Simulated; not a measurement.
## Sr3SnO (Pm-3m): vibrational entropy S against temperature, fitted and tested on a withheld row

System: Sr3SnO (Pm-3m), 3 Sr, 1 Sn and 1 O in the cell. Cell as run: a = 5.092, b = 5.092, c = 5.092 Å, angles 90.0, 90.0, 90.0°, 5 atoms. From the study “Lattice dynamics of Sr3SnO (Pm-3m)”.

Method: DFT PBEsol, scalar-relativistic, plane waves, PAW; PAW set soft_1. Settings shared by all rows: cutoff 420 eV, 8×8×8 k-mesh, 2×2×2 q-mesh, Methfessel-Paxton occupations, smearing width 0.2 eV, PAW set soft 1. Spin-orbit coupling is left out, which can matter for the heavy elements here. These are harmonic frequencies at zero temperature: anharmonic shifts, linewidths and thermal expansion are left out.

Harmonic thermodynamic functions per atom, from the density of states. Interpolated from a 2×2×2 q mesh.

The table, with one value held back:

| temperature (K) | vibrational entropy S (J/mol-atom/K) |
| --- | --- |
| 0 | 0.00 |
| 50 | 6.00 |
| 100 | 15.99 |
| 200 | 30.18 |
| 300 | 39.58 |
| 400 | 46.50 |
| 500 | ? |
| 600 | 56.42 |
| 700 | 60.22 |
| 800 | 63.52 |
| 900 | 66.44 |
| 1000 | 69.06 |

Choose a law, fit it, and give the withheld vibrational entropy S (temperature = 500 K).

**Law.** At high temperature the harmonic entropy is S = 3R [ln(T/θ₀) + 1] + b/T², with kθ₀ the geometric mean of ħω, so S − 3R ln T is a straight line in 1/T² (3R = 24.943 J/(mol K), T in K). Only rows from 300 K up are used. In symbols, S − 3R ln T = c0 + c1 (10⁴/T²), with vibrational entropy S in J/mol-atom/K.

**Fit.** Least squares on 7 rows: the means are 0.0371096 for 10⁴/T² and -103.094 for S − 3R ln T; the sums about the means are Sxx = 0.00829651 and Sxy = 0.0456367. So c1 = Sxy/Sxx = 5.5007 and c0 = -103.094 − c1 × 0.0371096 = -103.299.

| temperature (K) | 10⁴/T² | S − 3R ln T | computed | fit | computed − fit |
| --- | --- | --- | --- | --- | --- |
| 300 | 0.11111 | -102.6917 | 39.58 | 39.584 | -0.004 |
| 400 | 0.0625 | -102.9475 | 46.50 | 46.492 | 0.008 |
| 600 | 0.027778 | -103.1412 | 56.42 | 56.415 | 0.005 |
| 700 | 0.020408 | -103.1862 | 60.22 | 60.219 | 0.001 |
| 800 | 0.015625 | -103.2169 | 63.52 | 63.524 | -0.004 |
| 900 | 0.012346 | -103.2349 | 66.44 | 66.444 | -0.004 |
| 1000 | 0.01 | -103.2429 | 69.06 | 69.059 | 0.001 |

The intercept is 3R (1 − ln θ₀), so θ₀ = exp(1 − c0/3R) = 171 K, or 119 cm⁻¹.

**Prediction.** At temperature = 500 K, 10⁴/T² = 0.04, the fit gives S − 3R ln T = -103.0790, so the law predicts 51.934 J/mol-atom/K. The computed value is 51.94 J/mol-atom/K, within one unit of its last digit of the prediction. The row lies between fitted rows, so this is an interpolation.

Run time: 11 min on 4 threads of Intel Xeon at 2.50GHz (Skylake/Cascade Lake), shared host (DFPT phonons, PBEsol, Sr3SnO, 5 atoms, k-mesh 8×8×8, cutoff 420 eV, q-mesh 2×2×2).

[Hosts, paths, dates, database ids (printed as entryN), source tags and the programs' standing remarks are cut or masked in the printed files.]
